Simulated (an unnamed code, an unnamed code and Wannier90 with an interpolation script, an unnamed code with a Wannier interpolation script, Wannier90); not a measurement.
An input for Wannier90 4.0.3 (CaF2 (Fluorite)):

```
num_iter = 1200
conv_tol = 1.0e-8
conv_window = 5
dis_num_iter = 4000
dis_conv_tol = 1.0e-8
dis_mix_ratio = 0.7
write_hr = true
use_ws_distance = false
num_print_cycles = 50
! dft wannier90 interface
! projections by site (counted from 0) and shell: 0 4S, 0 3P, 1 2P, 2 2P
! states of the run's bands (counted from 1): 1-21
num_bands = 21
num_wann  = 10
dis_win_min = -14.39
dis_win_max = 19.05
dis_froz_min = -14.39
dis_froz_max = 9.97
guiding_centres = true

begin unit_cell_cart
Ang
      -1.9697307909870576      -1.1372246024074721             3.1008229826
       1.9697307909870576      -1.1372246024074721             3.1008229826
                      0.0       2.2744492048149443             3.1008229826
end unit_cell_cart

begin atoms_frac
Ca                       0.0                      0.0                      0.0
F               0.2511838034             0.2511838034             0.2511838034
F               0.7488161966             0.7488161966             0.7488161966
end atoms_frac

mp_grid = 12 12 12

[... the mesh's points ...]
```

```sh
OMP_NUM_THREADS=1 mpirun -n 8 wannier90.x w > wannier90.x.log
```

**Question.** How long will it take on 8 MPI ranks of AMD EPYC 7B13 (Zen 3), shared host, and how much memory?

It took 39 s; on shared hardware allow 19 s to 78 s.

[Paths, hosts, dates, memory and timing lines, banners, echoed tables and standing remarks are left out of the program output.]

[Logs are printed without paths, hosts, clocks, repeated set-up lines and the standing remarks that a program may print on its own settings, such as how far it seeks lower states.]

[Runs of the session that timed out or met a known fault of the program may be left out.]

[Hosts, paths, dates, database ids (printed as entryN), source tags and the programs' standing remarks are cut or masked in the printed files.]
